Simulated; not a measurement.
## Charge state −1 of H_F in KF (Fm-3m)

Wanted: the geometry of H_F at charge −1 in KF (Fm-3m), and the states that it brings. We take a cell of 54 host atoms with 1 F taken out and 1 H put in.

Calculated with an electronic-structure code; plane-wave PAW DFT, PBEsol; relaxation and single points of a defect supercell at fixed charge in a uniform background.

Report form: the programs' logs are mostly left out.

## Step 1: The structure

The cell holds 54 atoms: 27 K, 26 F and 1 H. Its edges and angles: a = 11.262 Å, b = 11.262 Å, c = 11.262 Å, α = 60.0°, β = 60.0°, γ = 60.0°. It derives from KF (space group Fm-3m). Nearest the centre at fractional (0.500, 0.500, 0.500): H28 at 0.00 Å, K29 at 2.65 Å, K35 at 2.65 Å, K51 at 2.65 Å, K47 at 2.65 Å, K45 at 2.65 Å, K33 at 2.65 Å, F12 at 3.75 Å. The cell carries charge −1.

As a file:

```xyz
54
Lattice="0.0000 7.9632 7.9632 7.9632 0.0000 7.9632 7.9632 7.9632 0.0000" Properties=species:S:1:pos:R:3 pbc="T T T"
K     0.0000    0.0000    0.0000
F     2.6544    2.6544    2.6544
K     2.6544    2.6544    0.0000
F     5.3088    5.3088    2.6544
K     5.3088    5.3088    0.0000
F     7.9632    7.9632    2.6544
K     2.6544    0.0000    2.6544
F     5.3088    2.6544    5.3088
K     5.3088    2.6544    2.6544
F     7.9632    5.3088    5.3088
K     7.9632    5.3088    2.6544
F    10.6177    7.9632    5.3088
K     5.3088    0.0000    5.3088
F     7.9632    2.6544    7.9632
K     7.9632    2.6544    5.3088
F    10.6177    5.3088    7.9632
K    10.6177    5.3088    5.3088
F    13.2721    7.9632    7.9632
K     0.0000    2.6544    2.6544
F     2.6544    5.3088    5.3088
K     2.6544    5.3088    2.6544
F     5.3088    7.9632    5.3088
K     5.3088    7.9632    2.6544
F     7.9632   10.6177    5.3088
K     2.6544    2.6544    5.3088
F     5.3088    5.3088    7.9632
K     5.3088    5.3088    5.3088
H     7.9632    7.9632    7.9632
K     7.9632    7.9632    5.3088
F    10.6177   10.6177    7.9632
K     5.3088    2.6544    7.9632
F     7.9632    5.3088   10.6177
K     7.9632    5.3088    7.9632
F    10.6177    7.9632   10.6177
K    10.6177    7.9632    7.9632
F    13.2721   10.6177   10.6177
K     0.0000    5.3088    5.3088
F     2.6544    7.9632    7.9632
K     2.6544    7.9632    5.3088
F     5.3088   10.6177    7.9632
K     5.3088   10.6177    5.3088
F     7.9632   13.2721    7.9632
K     2.6544    5.3088    7.9632
F     5.3088    7.9632   10.6177
K     5.3088    7.9632    7.9632
F     7.9632   10.6177   10.6177
K     7.9632   10.6177    7.9632
F    10.6177   13.2721   10.6177
K     5.3088    5.3088   10.6177
F     7.9632    7.9632   13.2721
K     7.9632    7.9632   10.6177
F    10.6177   10.6177   13.2721
K    10.6177   10.6177   10.6177
F    13.2721   13.2721   13.2721
```

Known beforehand: the electronic dielectric constant, 2.02, and the static one, 6.21, from a response run on this crystal (DFPT, PBEsol) at that run's own cell.

The cell's shortest repeat is 11.3 Å.

The run is spin-polarised, with the moment locked to 1 μB.

## Step 2: Relaxing the atoms, PBEsol

Random displacements of about 0.05 Å break the site symmetry at the start, so that the relaxation can reach a distorted minimum if there is one. Forces are taken at one point at (¼, ¼, ¼). The cell holds 1 electron more than the neutral one, with a uniform background that keeps it neutral on the whole. The electron count is odd, so at least one spin is unpaired; this run locks the moment at 1 μB.

File qm1_M1.relax/input.yaml:

```yaml
crystal:
  lattice:
    - [0.0, 2.6544134, 2.6544134]
    - [2.6544134, 0.0, 2.6544134]
    - [2.6544134, 2.6544134, 0.0]
  atoms:
    - { symbol: K, position: [0.0, 0.0, 0.0] }
    - { symbol: F, position: [0.5, 0.5, 0.5] }
  supercell: [3, 3, 3]
  defects: [{ substitution: { at: 27, symbol: H } }]
total_charge: -1
basis:
  ecutwfc: 420
  xc_grid: 2
hamiltonian:
  xc: pbesol
  pseudopotentials: { kind: paw, paw: { folder: soft_1 }, xc_functional: pbe }
kpoints:
  mp_grid: { grid: [1, 1, 1], shift: [0.25, 0.25, 0.25] }
magnetization:
  spin_polarized: true
  initial_magnetization: 1
  spin_locking: { lock_magnetization: hard }
scf:
  occupations: { method: fixed }
  max_iter: 100
output:
  forces: true
  charged_corrections: { epsilon: 2.02, static_epsilon: 6.21 }
relax:
  f_tol: 0.02
  max_steps: 80
  random_displacement: { amplitude: 0.05, seed: 1190 }
checkpoint:
  write: "../qm1_M1.relax.run"
  compress: false
  write_wavefunctions: true
  write_every: 100000
```

On the command line:

```bash
dft run input.yaml --threads 4 --pin off --max-ram 7536MiB --backend cpu --events-out ev --progress --plain --runs-dir out
```

Run time: 1.7 min. Hardware: 4 threads of Intel Xeon Platinum 8259CL at 2.50GHz (Skylake/Cascade Lake), shared host; peak memory 3 GiB; 6.5 min of CPU time.

The steps of the relaxation:

```csv
step,energy less that of the first step (eV),largest force component (eV/Å)
1,0.0000,0.2654
2,-0.0600,0.3627
3,-0.2209,0.0230
4,-0.2217,0.0027
```

The atoms that moved most (Å, from the sites as typed, ahead of the random displacement, the mean shift of all atoms taken out):

```csv
atom,dx,dy,dz,length
K51,0.000,-0.001,0.039,0.039
K33,0.000,-0.039,0.000,0.039
K45,-0.039,0.000,0.000,0.039
K35,0.038,0.000,0.000,0.038
K47,0.000,0.038,0.000,0.038
K29,0.000,0.000,-0.038,0.038
F26,0.004,0.003,0.002,0.005
F22,0.003,0.003,0.003,0.005
```

The largest force component ends at 0.0027 eV/Å, within the tolerance of 0.02 eV/Å. The energy fell by 0.22 eV, counted from the randomly displaced start.

Neighbours of H28 at the end:

```csv
atom,distance (Å)
K45,2.693
K51,2.693
K29,2.693
K33,2.693
K47,2.693
K35,2.693
F26,3.748
F34,3.749
F46,3.749
F10,3.750
F44,3.750
F32,3.750
F22,3.750
F30,3.750
F16,3.751
F40,3.751
```

## Step 3: Levels and charges at this geometry

Defect states can disperse in a cell of this size, so the energy is taken again at a 2×2×2 shifted mesh, on the relaxed structure. This run also reports how far each state near the gap is spread, and the spin density at the nuclei.

The sampling is now a 2×2×2 shifted mesh.

File qm1_M1.point/input.yaml:

```yaml
crystal:
  checkpoint: "../qm1_M1.relax.run"
  host: checkpoint
total_charge: -1
basis:
  ecutwfc: 420
  xc_grid: 2
hamiltonian:
  xc: pbesol
  pseudopotentials: { kind: paw, paw: { folder: soft_1 }, xc_functional: pbe }
kpoints:
  mp_grid: { grid: [2, 2, 2], shift: [0.5, 0.5, 0.5] }
magnetization:
  spin_polarized: true
  initial_magnetization: 1
  spin_locking: { lock_magnetization: hard }
scf:
  occupations: { method: fermi_dirac, width: 0.01 }
  max_iter: 100
output:
  forces: true
  eigenvalues: true
  charged_corrections:
    epsilon: 2.02
    static_epsilon: 6.21
    defect_position: [0.5, 0.5, 0.5]
  eigenstates: { localisation: true }
  populations: true
  efg: {}
  band_densities: [{ bands: [v1, v1] }, { bands: [c1, c1] }]
  write_density: true
  write_potential: true
  volumetric_format: npy
  elf: true
checkpoint:
  read: "../qm1_M1.relax.run"
  write: "../qm1_M1.point.run"
  compress: false
  write_wavefunctions: false
  write_every: 100000
```

Wall time 3.1 min (4 threads); peak memory 5.2 GiB.

Under PBEsol at a 2×2×2 shifted mesh the largest force component on this structure is 0.02 eV/Å.

States next to the filling edge at the first k-point, on the run's own zero (eigenstates.tsv). The participation number counts the atoms that a state is spread over, of 54; bands count from 0.

```csv
spin,band,energy (eV),occupation,participation,largest share on,share
down,207,1.324,1.00,18.7,F20,0.07
down,208,1.324,1.00,18.4,F2,0.10
down,209,1.324,1.00,18.4,F54,0.10
down,210,1.363,1.00,23.0,F54,0.07
down,211,1.363,1.00,23.0,F2,0.07
down,212,3.760,1.00,1.5,H28,0.81
down,213,7.829,0.00,53.0,F4,0.02
down,214,9.015,0.00,50.0,H28,0.04
down,215,9.373,0.00,22.1,H28,0.13
down,216,9.373,0.00,22.2,H28,0.13
down,217,9.651,0.00,36.0,H28,0.08
up,208,1.319,1.00,18.5,F2,0.10
up,209,1.319,1.00,18.5,F54,0.10
up,210,1.358,1.00,23.1,F54,0.07
up,211,1.358,1.00,23.1,F2,0.07
up,212,3.730,1.00,1.5,H28,0.81
up,213,7.733,1.00,52.9,F4,0.02
up,214,8.931,0.00,51.0,H28,0.04
up,215,9.301,0.00,23.0,H28,0.13
up,216,9.302,0.00,23.1,H28,0.13
up,217,9.580,0.00,39.7,H28,0.07
up,218,9.728,0.00,39.4,K1,0.07
```

Löwdin populations of the atoms near the centre, and their excess over far atoms of the same element, which can also hold differences between inequivalent host sites (the log counts sites from 0):

```csv
atom,distance from the centre (Å),electrons,excess
H28,0.01,1.592,-
K47,2.69,8.201,0.022
K45,2.69,8.201,0.022
K29,2.69,8.201,0.022
K51,2.69,8.201,0.022
K35,2.69,8.201,0.022
K33,2.70,8.201,0.022
F46,3.74,7.777,0.000
```

The atoms' spheres hold 0.20 of the 1 μB, none over 0.01 μB.

Isotropic hyperfine couplings from the contact spin densities (Fermi contact term with core polarisation, no dipolar part), the largest:

```csv
atom,isotope,distance from the centre (Å),contact spin density (e/Å³),A (MHz)
F2,19F,6.50,0.370,230.9
F54,19F,6.50,0.370,230.7
F42,19F,5.30,0.342,213.0
F6,19F,5.31,0.342,213.0
F18,19F,5.31,0.342,213.0
F38,19F,5.31,0.342,212.9
F50,19F,5.31,0.341,212.9
F14,19F,5.32,0.341,212.9
F4,19F,6.49,0.336,209.3
F8,19F,6.50,0.336,209.2
```

Spin density in the ac plane at fractional y = 0.500, through the centre, with atoms of F and H within 0.45 Å of it.

Ten even steps from '0' (-0.98 × 1e-3 e/Å³) to '9' (7.80 × 1e-3 e/Å³), each cell a mean:
```
32222222222222222222222222223333
22111122222221111222222211122333
22101111222211121122222111111223
32113510122221155212222211331122
22211100122221100111222210121122
22221100122222110011222222100112
22222211122222211111222222221222
22222222222222111111222222222222
22222222222222111111122222222222
22111112222222211111111111122222
22112111121112343111111111111222
22114500111111389411111110351122
22211310111111247521111110152112
22221111111111112222112221111112
22222211112111111122222222211122
22222222222211111112222222222222
22222222222221111122222222222222
22111122222211111122222111122222
22101011222211000112222100011222
22102311122221132111222110131122
32211220122221125311222211241122
33221111122222211111222222111112
33332221222222222112222222221222
33333322222222222222222222222223
```
Columns run along a (11.3 Å), rows up along c (11.3 Å). Atoms in or near the plane, at fractional coordinates: F at (0.17, 0.17), F at (0.17, 0.50), F at (0.17, 0.83), F at (0.50, 0.17), H at (0.50, 0.50), F at (0.50, 0.83), F at (0.83, 0.17), F at (0.83, 0.50), F at (0.83, 0.83).

ELF in the ac plane at fractional y = 0.500, through the centre, with atoms of F and H within 0.45 Å of it. It is the smooth field of the valence electrons, not physical close to the nuclei.

Ten even steps from '0' (0.11 × 1e-1) to '9' (9.99 × 1e-1), each cell a mean:
```
00011000000001100000000011000000
01355420000024553100000355520000
01577763000026777620000477774100
01477677400016766762000377667510
00157777620003676774100047767730
00014677620000257774100003677630
00000133210000002332000000123310
00000000000000000000000000000000
00011000000012210000000011000000
01355420000047886200000355420000
01577763000059999840000477774100
01477677400039999994000377667510
00157777620005999997200147767730
00014677620000489998200003677630
00000133210000014664100000123310
00000000000000000000000000000000
00011000000001100000000011000000
01355420000024553100000355520000
01577763000026777620000477774100
01477677400016766762000377667510
00157777610002676774100047767730
00014677520000257774100003677630
00000133210000002332000000123310
00000000000000000000000000000000
```
Columns run along a (11.3 Å), rows up along c (11.3 Å). Atoms in or near the plane, at fractional coordinates: F at (0.17, 0.17), F at (0.17, 0.50), F at (0.17, 0.83), F at (0.50, 0.17), H at (0.50, 0.50), F at (0.50, 0.83), F at (0.83, 0.17), F at (0.83, 0.50), F at (0.83, 0.83).

Electrostatic potential energy in the ac plane at fractional y = 0.500, through the centre, with atoms of F and H within 0.45 Å of it. With pseudopotentials it is smooth inside the atoms' cores, unlike the true potential.

Ten even steps from '_' (-35 eV) to '@' (9 eV), each cell a mean:
```
@@@@@@@@@@@@@@@@@@@@@@@@@@@@@@@@@@@@@@@@@@@@@@@@@@@@@@@@@@@@@@@@
@@@@@@@@@@@@@@@@@@@@@@@@@@@@@@@@@@@@@@@@@@@@@@@@@@@@@@@@@@@@@@@@
@@@@@@##--==%%@@@@@@@@@@@@@@++--++@@@@@@@@@@@@@@%%==--##@@@@@@@@
@@@@@@**____..##@@@@@@@@@@@@==____--@@@@@@@@@@@@%%::____++@@@@@@
@@@@@@@@++..__==@@@@@@@@@@@@%%--__..##@@@@@@@@@@@@##::__::%%@@@@
@@@@@@@@@@%%**%%@@@@@@@@@@@@@@@@##**@@@@@@@@@@@@@@@@@@####@@@@@@
@@@@@@@@@@@@@@@@@@@@@@@@@@@@@@@@@@@@@@@@@@@@@@@@@@@@@@@@@@@@@@@@
@@@@@@@@@@@@@@@@@@@@@@@@@@@@@@@@@@@@@@@@@@@@@@@@@@@@@@@@@@@@@@@@
@@@@@@@@@@@@@@@@@@@@@@@@@@@@@@@@@@@@@@@@@@@@@@@@@@@@@@@@@@@@@@@@
@@@@@@@@@@@@@@@@@@@@@@@@@@@@@@@@@@@@@@@@@@@@@@@@@@@@@@@@@@@@@@@@
@@@@@@##--==%%@@@@@@@@@@@@@@@@%%@@@@@@@@@@@@@@@@%%==--##@@@@@@@@
@@@@@@**____..##@@@@@@@@@@@@@@==--%%@@@@@@@@@@@@%%::____++@@@@@@
@@@@@@@@++..__==@@@@@@@@@@@@@@%%++##@@@@@@@@@@@@@@##..__::%%@@@@
@@@@@@@@@@%%##%%@@@@@@@@@@@@@@@@@@@@@@@@@@@@@@@@@@@@@@####@@@@@@
@@@@@@@@@@@@@@@@@@@@@@@@@@@@@@@@@@@@@@@@@@@@@@@@@@@@@@@@@@@@@@@@
@@@@@@@@@@@@@@@@@@@@@@@@@@@@@@@@@@@@@@@@@@@@@@@@@@@@@@@@@@@@@@@@
@@@@@@@@@@@@@@@@@@@@@@@@@@@@@@@@@@@@@@@@@@@@@@@@@@@@@@@@@@@@@@@@
@@@@@@@@@@@@@@@@@@@@@@@@@@@@@@@@@@@@@@@@@@@@@@@@@@@@@@@@@@@@@@@@
@@@@@@##--==%%@@@@@@@@@@@@@@++--++@@@@@@@@@@@@@@%%==--##@@@@@@@@
@@@@@@**____..##@@@@@@@@@@@@==____--@@@@@@@@@@@@%%::____++@@@@@@
@@@@@@@@++____==@@@@@@@@@@@@%%--__..**@@@@@@@@@@@@##::__::%%@@@@
@@@@@@@@@@%%**%%@@@@@@@@@@@@@@@@####@@@@@@@@@@@@@@@@@@####@@@@@@
@@@@@@@@@@@@@@@@@@@@@@@@@@@@@@@@@@@@@@@@@@@@@@@@@@@@@@@@@@@@@@@@
@@@@@@@@@@@@@@@@@@@@@@@@@@@@@@@@@@@@@@@@@@@@@@@@@@@@@@@@@@@@@@@@
```
Columns run along a (11.3 Å; values clipped at the 3rd and 97th percentile), rows up along c (11.3 Å). Atoms in or near the plane, at fractional coordinates: F at (0.17, 0.17), F at (0.17, 0.50), F at (0.17, 0.83), F at (0.50, 0.17), H at (0.50, 0.50), F at (0.50, 0.83), F at (0.83, 0.17), F at (0.83, 0.50), F at (0.83, 0.83).

## Step 4: One more run at this charge

The first relaxation is repeated from another random start, with a change in its input.

File qm1_M1.try0/input.yaml:

```yaml
crystal:
  lattice:
    - [0.0, 2.6544134, 2.6544134]
    - [2.6544134, 0.0, 2.6544134]
    - [2.6544134, 2.6544134, 0.0]
  atoms:
    - { symbol: K, position: [0.0, 0.0, 0.0] }
    - { symbol: F, position: [0.5, 0.5, 0.5] }
  supercell: [3, 3, 3]
  defects: [{ substitution: { at: 27, symbol: H } }]
total_charge: -1
basis:
  ecutwfc: 420
  xc_grid: 2
hamiltonian:
  xc: pbesol
  pseudopotentials: { kind: paw, paw: { folder: soft_1 }, xc_functional: pbe }
kpoints:
  mp_grid: { grid: [1, 1, 1], shift: [0.25, 0.25, 0.25] }
magnetization:
  spin_polarized: true
  initial_magnetization: 1
scf:
  occupations: { method: fermi_dirac, width: 0.01 }
  max_iter: 100
output:
  forces: true
  charged_corrections:
    epsilon: 2.02
    static_epsilon: 6.21
    defect_position: [0.5, 0.5, 0.5]
relax:
  f_tol: 0.02
  max_steps: 40
  random_displacement: { amplitude: 0.05, seed: 1290 }
```

It took 2.2 min on 4 threads; peak memory 2.9 GiB.

The change under test: free moment. Keys that steer the run, such as step limits, occupations and the start, can differ too, as the input shows.

Step by step:

```csv
step,energy less that of the first step (eV),largest force component (eV/Å)
1,0.0000,0.2600
2,-0.0227,0.2957
3,-0.1716,0.0113
4,-0.1716,0.0113
```

The atoms that moved most (Å, from the sites as typed, ahead of the random displacement, the mean shift of all atoms taken out):

```csv
atom,dx,dy,dz,length
K51,0.001,0.001,0.043,0.043
K45,-0.042,-0.002,0.000,0.042
K33,0.001,-0.042,0.000,0.042
K47,0.001,0.041,0.001,0.041
K35,0.041,0.000,0.001,0.041
K29,0.001,-0.001,-0.039,0.039
F38,-0.006,0.002,0.002,0.007
F40,0.004,-0.005,0.000,0.007
```

With the change (free moment) the relaxation ends 0.000 eV above the first, level with it.

From the caveats of place-levels on the PBEsol run of this state at a 2×2×2 shifted mesh, each cut to its opening words:

- charge −1 (1 μB): it parts from the run at its places by a charge that spreads by about 3.5 Å along one vector (1.6 Å or more is wide), by its potential at epsilon 2.02, taken [...]
- charge −1 (1 μB): a band-filling correction moves a carrier to the host's band edge, which changes its energy by -0.710 eV
- charge −1 (1 μB): its alignment with the host at atomic sites is doubtful: the cell is too small to show whether the defect's potential has decayed: take a larger one
- charge −1 (1 μB): its moments are held at its close (magnetization.spin_locking), by a field of 0.156 eV a Bohr magneton, and its energy and levels are of the state that this [...]

The relaxation ends 3.2 meV an atom lower than the displaced start, with a largest force component of 0.011 eV/Å.

## Step 5: What came out

```
charge                                                                 : −1
total moment                                                           : 1.00 μB, locked in the input
energy gained in the first finished relaxation of this state as set up : 0.22 eV, from the randomly displaced start
largest displacement from the ideal sites                              : 0.04 Å
neighbours of H28                                                      : K 2.69, K 2.69, K 2.69, K 2.69, K 2.69, K 2.69 Å
move of H28 off its site                                               : 0.00 Å
states at the filling edge                                             : highest filled above lowest empty
```

In words: At charge −1 the cell relaxes by 0.22 eV from its start (a figure that depends in part on that start) in its first finished relaxation; after the last one (PBEsol) atoms stand up to 0.04 Å from the ideal sites. place-levels (PBEsol) holds charge −1 at 1 μB, and puts (0/−1) at 6.22 eV (with band filling) above the valence top, with a gap of 6.15 eV. The energy fell by 0.222 eV from the randomly displaced start; against the sites as typed, K51 ends farthest off, by 0.04 Å, once the mean shift is taken out. Against a neutral run at the same places, place-levels reads the difference in charge as wide (3.47 Å where it is widest against the cell, wide from 1.59 Å); the carrier so read can be that of either run. Under PBEsol at a 2×2×2 shifted mesh, the highest filled level lies above the lowest empty one, over k-points or spin channels, under a smearing of 0.01 eV. Under PBEsol at a 2×2×2 shifted mesh, the place-levels run that reads this state adds a band-filling term of -0.71 eV, which it does where it finds carriers beyond a band edge of the host. Under PBEsol the spin or a carrier reads as spread out; as far as it is, those hyperfine couplings shrink as the cell grows and aren't those of a centre alone. With the change (free moment) the relaxation ends 0.000 eV above the first, level with it. Limits: PBEsol makes the gap too small and tends to spread out bound carriers.

[Logs are printed without paths, hosts, clocks, repeated set-up lines and the standing remarks that a program may print on its own settings, such as how far it seeks lower states.]

[Hosts, paths, dates, database ids (printed as entryN), source tags and the programs' standing remarks are cut or masked in the printed files.]

[A defect's name tells the site on which it was built; relaxed atoms can leave that site.]

[For some hosts the program warned that the k-mesh of the response run may be too coarse for force constants and the static dielectric constant; such warnings are not shown here.]
